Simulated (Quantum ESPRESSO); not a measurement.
# MgS (Niningerite): pressure against volume, fitted and tested on a withheld row

System: MgS (Niningerite), 1 Mg and 1 S in the cell, space group Fm-3m. From the study “MgS (Niningerite): a worked LO-TO splitting”.

Method: DFT PBEsol, scalar-relativistic, plane waves, GBRV ultrasoft pseudopotentials (Quantum ESPRESSO 7.5). Settings shared by all rows: cutoff 55 Ry, 8×8×8 k-mesh, fixed occupations, SCF threshold 1.00e-12 Ry.

Each row is one run; the cell is scaled evenly and the fractional positions agree within 0.0002.

Results; the value marked ? is withheld (times on 4 MPI ranks of Arm Neoverse V2, shared host):

| volume (Å³/atom) | pressure (GPa) | time |
| --- | --- | --- |
| 16.329 | 5.531 | 5.3 s |
| 16.85 | 2.573 | 5.4 s |
| 17.371 | 0.035 | 6 s |
| 17.893 | ? | 6.8 s |
| 18.414 | -4.020 | 5.6 s |

Q: Choose a law, fit it, and give the withheld pressure (volume = 17.893 Å³/atom).

**Law.** The bulk modulus is B = −dP/d ln V, and it changes with volume, so the pressure is fitted as a parabola in u = ln(V/17.371). In symbols, P = c0 + c1 u + c2 u², with pressure in GPa.

**Fit.** Least squares on 4 rows gives c0 = 0.028866, c1 = -78.8715 and c2 = 162.103.

| volume (Å³/atom) | u | computed | fit | computed − fit |
| --- | --- | --- | --- | --- |
| 16.329 | -0.061859 | 5.531 | 5.5281 | 0.0029 |
| 16.85 | -0.030451 | 2.573 | 2.5809 | -0.0079 |
| 17.371 | 0 | 0.035 | 0.0289 | 0.0061 |
| 18.414 | 0.058309 | -4.020 | -4.0189 | -0.0011 |

At V = 17.371, where u = 0, the slope gives B = −dP/d ln V = 78.9 GPa. The fit crosses zero pressure at u = 3.7e-4, V = 17.38 Å³/atom.

**Prediction.** At volume = 17.893 Å³/atom, u = 0.029607, so the law predicts -2.1642 GPa. The computed value is -2.146 GPa, 0.0182 above the prediction (0.8 % of it). The row lies between fitted rows, so this is an interpolation.

[Hosts, paths, dates, database ids (printed as entryN), source tags and the programs' standing remarks are cut or masked in the printed files.]
